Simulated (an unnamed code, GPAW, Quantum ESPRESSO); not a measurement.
# Monolayer Nb2CS2: surface electronic structure, part 5 of 6

How far below the vacuum do the levels of monolayer Nb2CS2 lie, and where along the normal do they sit?

unnamed code, Quantum ESPRESSO 7.5 and GPAW 26.7.0; DFT, PBEsol, plane-wave PAW, default files, scalar-relativistic (the session's first sound run).

So far, work function, upper face (eV): step 2 (relaxing the atoms, PBEsol) 5.90; step 3 (bands by layer, PBEsol) 5.62; step 5 (Quantum ESPRESSO: planar potential) 5.62.

## (7) Quantum ESPRESSO: bands

Level of this step: DFT, PBEsol, plane waves, ultrasoft GBRV pseudopotentials, scalar-relativistic (Quantum ESPRESSO).

The bands are solved at chosen points on the fixed potential, and their plane-wave coefficients give each state's share by layer.

File bands.in:

```
&control
  calculation = 'bands'
  prefix = 'pes'
  outdir = './tmp'
  pseudo_dir = './pp'
  verbosity = 'high'
/
&system
  ibrav = 0
  nat = 5
  ntyp = 3
  ecutwfc = 40.0
  ecutrho = 200.0
  occupations = 'smearing'
  nbnd = 29
  smearing = 'fd'
  degauss = 0.00147
/
&electrons
  conv_thr = 3e-08
  mixing_beta = 0.3
  electron_maxstep = 120
  mixing_mode = 'local-TF'
  diago_full_acc = .true.
/
ATOMIC_SPECIES
S 32.0600 s_pbesol_v1.4.uspp.F.UPF
Nb 92.9064 nb_pbesol_v1.uspp.F.UPF
C 12.0110 c_pbesol_v1.2.uspp.F.UPF
CELL_PARAMETERS angstrom
 3.269000000 0.000000000 0.000000000
 -1.634500000 2.831037045 0.000000000
 0.000000000 0.000000000 20.692302000
ATOMIC_POSITIONS crystal
S 0.666666667 0.333333333 0.634866179
Nb 0.333333333 0.666666667 0.556313200
C 0.000000000 -0.000000000 0.500000000
Nb 0.666666667 0.333333333 0.443686800
S 0.333333333 0.666666667 0.365133821
K_POINTS crystal
48
 0.33333333 0.33333333 0.00000000 1
 0.31666667 0.31666667 0.00000000 1
 0.30000000 0.30000000 0.00000000 1
 0.28333333 0.28333333 0.00000000 1
 0.26666667 0.26666667 0.00000000 1
 0.25000000 0.25000000 0.00000000 1
 ! [... 40 more points ...]
 0.36666667 0.26666667 0.00000000 1
 0.35000000 0.30000000 0.00000000 1
```

The run is started by

```console
$ OMP_NUM_THREADS=1 mpirun -n 4 pw.x -nk 4 -in bands.in > bands.out
```

The log of the run:

```text
[banner, memory and clock lines left out]
Program PWSCF v.7.5 starts

          URL

     Atomic positions and unit cell read from directory:
     ./tmp/pes.save/

     Message from routine setup:
     using ibrav=0 with symmetry is DISCOURAGED, use correct ibrav instead

     G-vector sticks info

     bravais-lattice index     =            0
     lattice parameter (alat)  =       6.1775  a.u.
     unit-cell volume          =    1292.3076 (a.u.)^3
     number of atoms/cell      =            5
     number of atomic types    =            3
     number of electrons       =        42.00
     number of Kohn-Sham states=           29
     kinetic-energy cutoff     =      40.0000  Ry
     charge density cutoff     =     200.0000  Ry
     Exchange-correlation= SLA  PW   PSX  PSC
                           (   1   4  10   8   0   0   0)

     celldm(1)=   6.177515  celldm(2)=   0.000000  celldm(3)=   0.000000
     celldm(4)=   0.000000  celldm(5)=   0.000000  celldm(6)=   0.000000

     crystal axes: (cart. coord. in units of alat)
               a(1) = (   1.000000   0.000000   0.000000 )
               a(2) = (  -0.500000   0.866025   0.000000 )
               a(3) = (   0.000000   0.000000   6.329857 )

     reciprocal axes: (cart. coord. in units 2 pi/alat)
               b(1) = (  1.000000  0.577350 -0.000000 )
               b(2) = (  0.000000  1.154701  0.000000 )
               b(3) = (  0.000000 -0.000000  0.157981 )

     PseudoPot. # 1 for S  read from file:
     ./pp/s_pbesol_v1.4.uspp.F.UPF
     Pseudo is Ultrasoft + core correction, Zval =  6.0
     Generated by new atomic code, or converted to UPF format
     Using radial grid of  907 points,  6 beta functions with:
                l(1) =   0
                l(2) =   0
                l(3) =   1
                l(4) =   1
                l(5) =   2
                l(6) =   2
     Q(r) pseudized with  8 coefficients,  rinner =    1.300   1.300   1.300
                                                       1.300   1.300

     PseudoPot. # 2 for Nb read from file:
     ./pp/nb_pbesol_v1.uspp.F.UPF
     Pseudo is Ultrasoft + core correction, Zval = 13.0
     Generated by new atomic code, or converted to UPF format
     Using radial grid of  887 points,  6 beta functions with:
                l(1) =   0
                l(2) =   0
                l(3) =   1
                l(4) =   1
                l(5) =   2
                l(6) =   2
     Q(r) pseudized with  6 coefficients,  rinner =    1.000   1.000   1.000
                                                       1.000   1.000

     PseudoPot. # 3 for C  read from file:
     ./pp/c_pbesol_v1.2.uspp.F.UPF
     Pseudo is Ultrasoft + core correction, Zval =  4.0
     Generated by new atomic code, or converted to UPF format
     Using radial grid of  721 points,  4 beta functions with:
                l(1) =   0
                l(2) =   0
                l(3) =   1
                l(4) =   1
     Q(r) pseudized with  8 coefficients,  rinner =    1.100   1.100   1.100

     atomic species   valence    mass     pseudopotential
     S                 6.00    32.06000     S ( 1.00)
     Nb               13.00    92.90640     Nb( 1.00)
     C                 4.00    12.01100     C ( 1.00)

     12 Sym. Ops., with inversion, found

                                    s                        frac. trans.

      isym =  1     identity

 cryst.   s( 1) = (     1          0          0      )
                  (     0          1          0      )
                  (     0          0          1      )

 cart.    s( 1) = (  1.0000000 -0.0000000  0.0000000 )
                  (  0.0000000  1.0000000  0.0000000 )
                  (  0.0000000  0.0000000  1.0000000 )

      isym =  2     180 deg rotation - cart. axis [1,0,0]

 cryst.   s( 2) = (     1          0          0      )
                  (    -1         -1          0      )
                  (     0          0         -1      )

 cart.    s( 2) = (  1.0000000 -0.0000000  0.0000000 )
                  (  0.0000000 -1.0000000  0.0000000 )
                  (  0.0000000  0.0000000 -1.0000000 )

      isym =  3     120 deg rotation - cryst. axis [0,0,1]

 cryst.   s( 3) = (     0          1          0      )
                  (    -1         -1          0      )
                  (     0          0          1      )

 cart.    s( 3) = ( -0.5000000 -0.8660254  0.0000000 )
                  (  0.8660254 -0.5000000  0.0000000 )
                  (  0.0000000  0.0000000  1.0000000 )

      isym =  4     120 deg rotation - cryst. axis [0,0,-1]

 cryst.   s( 4) = (    -1         -1          0      )
                  (     1          0          0      )
                  (     0          0          1      )

 cart.    s( 4) = ( -0.5000000  0.8660254  0.0000000 )
                  ( -0.8660254 -0.5000000  0.0000000 )
                  (  0.0000000  0.0000000  1.0000000 )

      isym =  5     180 deg rotation - cryst. axis [0,1,0]

 cryst.   s( 5) = (    -1         -1          0      )
[...]
cart.    s( 5) = ( -0.5000000 -0.8660254  0.0000000 )
[...]
isym =  6     180 deg rotation - cryst. axis [1,1,0]

 cryst.   s( 6) = (     0          1          0      )
[...]
cart.    s( 6) = ( -0.5000000  0.8660254  0.0000000 )
[...]
isym =  7     inversion

 cryst.   s( 7) = (    -1          0          0      )
[...]
cart.    s( 7) = ( -1.0000000  0.0000000  0.0000000 )
[...]
isym =  8     inv. 180 deg rotation - cart. axis [1,0,0]

 cryst.   s( 8) = (    -1          0          0      )
[...]
cart.    s( 8) = ( -1.0000000  0.0000000  0.0000000 )
[...]
isym =  9     inv. 120 deg rotation - cryst. axis [0,0,1]

 cryst.   s( 9) = (     0         -1          0      )
[...]
cart.    s( 9) = (  0.5000000  0.8660254  0.0000000 )
[...]
isym = 10     inv. 120 deg rotation - cryst. axis [0,0,-1]

 cryst.   s(10) = (     1          1          0      )
[...]
cart.    s(10) = (  0.5000000 -0.8660254  0.0000000 )
[...]
isym = 11     inv. 180 deg rotation - cryst. axis [0,1,0]

 cryst.   s(11) = (     1          1          0      )
                  (     0         -1          0      )
                  (     0          0          1      )

 cart.    s(11) = (  0.5000000  0.8660254  0.0000000 )
                  (  0.8660254 -0.5000000  0.0000000 )
                  (  0.0000000  0.0000000  1.0000000 )

      isym = 12     inv. 180 deg rotation - cryst. axis [1,1,0]

 cryst.   s(12) = (     0         -1          0      )
[...]
k(   12) = (   0.1500000   0.2598076   0.0000000), wk =   0.0416667
        k(   13) = (   0.1333333   0.2309401   0.0000000), wk =   0.0416667
        k(   14) = (   0.1166667   0.2020726   0.0000000), wk =   0.0416667
        k(   15) = (   0.1000000   0.1732051   0.0000000), wk =   0.0416667
        k(   16) = (   0.0833333   0.1443376   0.0000000), wk =   0.0416667
[...]
cryst. coord.
[...]
k(   41) = (   0.4666667   0.0666667   0.0000000), wk =   0.0416667
        k(   42) = (   0.4500000   0.1000000   0.0000000), wk =   0.0416667
        k(   43) = (   0.4333333   0.1333333   0.0000000), wk =   0.0416667
        k(   44) = (   0.4166667   0.1666667   0.0000000), wk =   0.0416667
        k(   45) = (   0.4000000   0.2000000   0.0000000), wk =   0.0416667
        k(   46) = (   0.3833333   0.2333333   0.0000000), wk =   0.0416667
        k(   47) = (   0.3666667   0.2666667   0.0000000), wk =   0.0416667
        k(   48) = (   0.3500000   0.3000000   0.0000000), wk =   0.0416667

     Dense  grid:    61581 G-vectors     FFT dimensions: (  27,  27, 180)

     Smooth grid:    44293 G-vectors     FFT dimensions: (  25,  25, 160)

     The potential is recalculated from file :
     ./tmp/pes.save/charge-density

     negative rho (up, down):  2.857E-03 0.000E+00
     Starting wfcs are   38 randomized atomic wfcs

     Band Structure Calculation
     Davidson diagonalization with overlap

     Computing kpt #:     1  of    12 on this pool

     Computing kpt #:     2  of    12 on this pool

     Computing kpt #:     3  of    12 on this pool

     Computing kpt #:     4  of    12 on this pool

     Computing kpt #:     5  of    12 on this pool

     Computing kpt #:     6  of    12 on this pool

     Computing kpt #:     7  of    12 on this pool

     Computing kpt #:     8  of    12 on this pool

     Computing kpt #:     9  of    12 on this pool

     Computing kpt #:    10  of    12 on this pool

     Computing kpt #:    11  of    12 on this pool

     Computing kpt #:    12  of    12 on this pool

     ethr =  7.14E-11,  avg # of iterations = 55.0

     End of band structure calculation

          k = 0.3333 0.5774 0.0000 (  5496 PWs)   bands (ev):

   -53.5236 -53.5236 -29.9824 -29.9613 -29.9613 -29.7164 -29.5333 -29.5333
   -10.2714 -10.2714  -9.1288  -3.4540  -3.4540  -3.0720  -2.9855  -1.8316
    -1.5686  -1.5686  -1.3986  -1.3986   2.5681   2.6176   2.6176   4.4410
     4.4410   4.7691   6.3632   7.0428   7.5072

          k = 0.3167 0.5485 0.0000 (  5522 PWs)   bands (ev):

   -53.5269 -53.5207 -29.9974 -29.9636 -29.9431 -29.7126 -29.5449 -29.5220
   -10.2819 -10.2769  -9.1272  -3.5988  -3.3701  -3.0395  -2.9347  -1.8353
    -1.6819  -1.5227  -1.3686  -1.3410   2.4360   2.4392   2.9475   4.3536
     4.4998   4.7940   6.3786   6.9686   7.3959

          k = 0.3000 0.5196 0.0000 (  5520 PWs)   bands (ev):

   -53.5308 -53.5181 -30.0145 -29.9678 -29.9176 -29.7018 -29.5575 -29.5107
   -10.3062 -10.3002  -9.1274  -3.7291  -3.3540  -2.9793  -2.8206  -1.8408
    -1.7674  -1.5534  -1.3309  -1.1989   2.2799   2.3059   3.2866   4.2485
     4.5265   4.8581   6.4087   6.8353   7.2544

          k = 0.2833 0.4907 0.0000 (  5524 PWs)   bands (ev):

   -53.5354 -53.5159 -30.0267 -29.9713 -29.8920 -29.6858 -29.5703 -29.4995
   -10.3449 -10.3385  -9.1363  -3.8155  -3.3503  -2.9173  -2.7188  -1.8529
    -1.8000  -1.5879  -1.2885  -1.0428   2.1338   2.1936   3.6001   4.1339
     4.5487   4.9243   6.4143   6.7022   7.1112

          k = 0.2667 0.4619 0.0000 (  5510 PWs)   bands (ev):

   -53.5405 -53.5142 -30.0332 -29.9722 -29.8675 -29.6663 -29.5825 -29.4890
   -10.3981 -10.3901  -9.1580  -3.8483  -3.3347  -2.8648  -2.6629  -1.9216
    -1.7399  -1.6062  -1.2212  -0.8875   1.9920   2.0985   3.8608   4.0216
     4.5871   4.9587   6.3348   6.5897   7.0243

          k = 0.2500 0.4330 0.0000 (  5528 PWs)   bands (ev):

   -53.5463 -53.5129 -30.0341 -29.9688 -29.8446 -29.6448 -29.5932 -29.4792
[...]
4.6465   4.9424   6.1392   6.5064   7.0291

          k = 0.2333 0.4041 0.0000 (  5526 PWs)   bands (ev):

[...]
4.7175   4.8741   5.8661   6.4527   7.0915

          k = 0.2167 0.3753 0.0000 (  5518 PWs)   bands (ev):

[...]
4.7478   4.8005   5.5569   6.4235   7.1679

          k = 0.2000 0.3464 0.0000 (  5536 PWs)   bands (ev):

[...]
4.6237   4.8332   5.2360   6.4100   7.2329

          k = 0.1833 0.3175 0.0000 (  5512 PWs)   bands (ev):

[...]
4.4861   4.8327   4.9198   6.3945   7.2791

          k = 0.1667 0.2887 0.0000 (  5512 PWs)   bands (ev):

[...]
4.3562   4.6258   4.7844   6.3434   7.3117

          k = 0.1500 0.2598 0.0000 (  5512 PWs)   bands (ev):

[...]
4.2424   4.3922   4.6917   6.2186   7.3380

          k = 0.1333 0.2309 0.0000 (  5498 PWs)   bands (ev):

[...]
4.1462   4.3296   4.5668   6.0071   7.3550

          k = 0.1167 0.2021 0.0000 (  5484 PWs)   bands (ev):

[...]
4.0574   4.4108   4.4330   5.7277   7.2593

          k = 0.1000 0.1732 0.0000 (  5515 PWs)   bands (ev):

[...]
3.9490   4.3306   4.5152   5.4112   7.0646

          k = 0.0833 0.1443 0.0000 (  5503 PWs)   bands (ev):

[...]
3.8017   4.2923   4.6056   5.0901   6.8845

[...]
k = 0.4667 0.3464 0.0000 (  5524 PWs)   bands (ev):

[...]
4.7031   4.8736   5.5946   7.0159   7.3892

          k = 0.4500 0.3753 0.0000 (  5538 PWs)   bands (ev):

[...]
4.8399   4.8465   5.5013   7.1135   7.3161

          k = 0.4333 0.4041 0.0000 (  5532 PWs)   bands (ev):

[...]
4.7893   4.9974   5.4620   7.0519   7.2921

          k = 0.4167 0.4330 0.0000 (  5516 PWs)   bands (ev):

[...]
4.7287   5.0352   5.6116   6.8664   7.4080

          k = 0.4000 0.4619 0.0000 (  5500 PWs)   bands (ev):

[...]
4.6676   4.9754   5.9219   6.6961   7.5105

          k = 0.3833 0.4907 0.0000 (  5520 PWs)   bands (ev):

[...]
-10.3672 -10.3045  -9.0889  -4.0286  -3.4035  -2.7268  -2.6578  -1.9577
    -1.9382  -1.4575  -1.2324  -0.9931   1.6643   3.0534   3.2417   4.1687
     4.6125   4.9011   6.2824   6.5539   7.5779

          k = 0.3667 0.5196 0.0000 (  5514 PWs)   bands (ev):

   -53.5299 -53.5186 -30.0233 -29.9681 -29.9126 -29.7018 -29.5531 -29.5145
   -10.3185 -10.2850  -9.1121  -3.8216  -3.3738  -2.8476  -2.8429  -1.8808
    -1.8255  -1.5050  -1.3092  -1.1732   1.9532   2.8996   3.0268   4.2572
     4.5624   4.8363   6.4475   6.6355   7.5565

          k = 0.3500 0.5485 0.0000 (  5518 PWs)   bands (ev):

   -53.5267 -53.5208 -29.9996 -29.9627 -29.9424 -29.7125 -29.5439 -29.5230
   -10.2854 -10.2731  -9.1252  -3.6198  -3.3694  -3.0107  -2.9436  -1.8405
    -1.6955  -1.5133  -1.3651  -1.3352   2.2670   2.7410   2.8153   4.3526
     4.5087   4.7888   6.3834   6.9245   7.4901

     XML data file, pseudopotentials, collected wavefunctions

```

A(k,E), total over k along the path and E. Zero: Fermi level.

Ten even steps from '0' (0.0 eV⁻¹) to '9' (6.0 eV⁻¹), each cell a mean:
```
223322210012221001200000000232
000120011000000011001222212100
012112001200000110122111123200
643345544455555434444445543356
124444464322222443212322233221
011011222344444322244444444300
310000002100000012332000000244
443100000131013432100000000014
002443222225752000000000000110
000001232222322200000000002100
000000001244344333122222210000
000000244454444445653222100000
000234334323332343334556653000
244334433330002332210000024543
987531022212222222112211111379
112333431000000013333466777421
445555322223442222476533322444
643333432221112222201222222235
022211012100000022221000000220
000000000122122200001210122100
000000000000000000000011100000
000000000000000000000000000000
```
Columns: k along the path (Å⁻¹) from 0 to 3.03; rows upwards: E (eV) from -7.7 to 4.72.

Peaks of A(k,E) at the labelled points: for each region the eleven nearest the zero at most, each over 6 % of that point's highest, and the highest may be left out; weight and spread sum the levels within three half widths or 0.3 eV, so near peaks share levels. Peaks of the spectral function, the first 40 of 90 rows:

| point | weight on | E (eV) | A (1/eV) | weight near the peak | rms spread of levels (eV) |
| --- | --- | --- | --- | --- | --- |
| K | total | -5.28 | 8.186 | 2 | 0 |
| K | total | -4.88 | 6.494 | 2 | 0.043 |
| K | total | -3.66 | 4.989 | 3 | 0.124 |
| K | total | -3.4 | 9.81 | 5 | 0.159 |
| K | total | -3.24 | 9.617 | 4 | 0.085 |
| K | total | 0.76 | 10.99 | 3 | 0.023 |
| K | total | 2.6 | 8.174 | 2 | 0 |
| K | total | 2.94 | 4.426 | 1 | 0 |
| K | total | 4.52 | 4.045 | 1 | 0 |
| K | top | -5.28 | 1.483 | 0.341 | 0 |
| K | top | -4.88 | 2.816 | 0.892 | 0.043 |
| K | top | -3.66 | 1.146 | 0.985 | 0.102 |
| K | top | -3.4 | 3.916 | 1.862 | 0.132 |
| K | top | -3.24 | 4.122 | 1.679 | 0.085 |
| K | top | 0.76 | 2.895 | 0.792 | 0.024 |
| K | top | 2.6 | 2.529 | 0.617 | 0 |
| K | top | 2.94 | 1.559 | 0.358 | 0 |
| K | top | 4.52 | 1.299 | 0.322 | 0 |
| K | middle | -5.28 | 5.22 | 1.318 | 0 |
| K | middle | -4.86 | 0.867 | 0.216 | 0.043 |
| K | middle | -3.66 | 2.698 | 1.03 | 0.128 |
| K | middle | -3.4 | 1.979 | 1.275 | 0.174 |
| K | middle | -3.24 | 1.372 | 0.641 | 0.083 |
| K | middle | 0.78 | 5.277 | 1.416 | 0.021 |
| K | middle | 2.6 | 3.115 | 0.767 | 0 |
| K | middle | 2.94 | 1.307 | 0.285 | 0 |
| K | middle | 4.52 | 1.443 | 0.355 | 0 |
| Γ | total | -6.54 | 4.007 | 1 | 0 |
| Γ | total | -4.8 | 7.953 | 2 | 0 |
| Γ | total | -3.56 | 4.047 | 1 | 0 |
| Γ | total | -2.06 | 8.937 | 3 | 0.069 |
| Γ | total | -0.9 | 8.15 | 2 | 0 |
| Γ | total | -0.04 | 9.897 | 3 | 0.043 |
| Γ | total | 1.5 | 8.091 | 2 | 0 |
| Γ | total | 2.16 | 4.225 | 1 | 0 |
| Γ | total | 2.86 | 8.014 | 2 | 0 |
| Γ | total | 4.58 | 3.992 | 1 | 0 |
| Γ | top | -6.54 | 1.039 | 0.259 | 0 |
| Γ | top | -4.8 | 1.241 | 0.31 | 0 |
| Γ | top | -3.56 | 1.784 | 0.444 | 0 |

Levels are drawn here with a half width of 0.08 eV, so heights of A(k,E) don't compare between steps with other widths.

[end of part 5 of 6]

[Logs are printed without paths, hosts, clocks, repeated set-up lines and the standing remarks that a program may print on its own settings, such as how far it seeks lower states.]

[Hosts, paths, dates, database ids (printed as entryN), source tags and the programs' standing remarks are cut or masked in the printed files.]

[Maps of the electrostatic potential energy from the unnamed code leave out the sawtooth potential of an applied field or a dipole correction, so their vacuum need not be flat; work functions include it.]
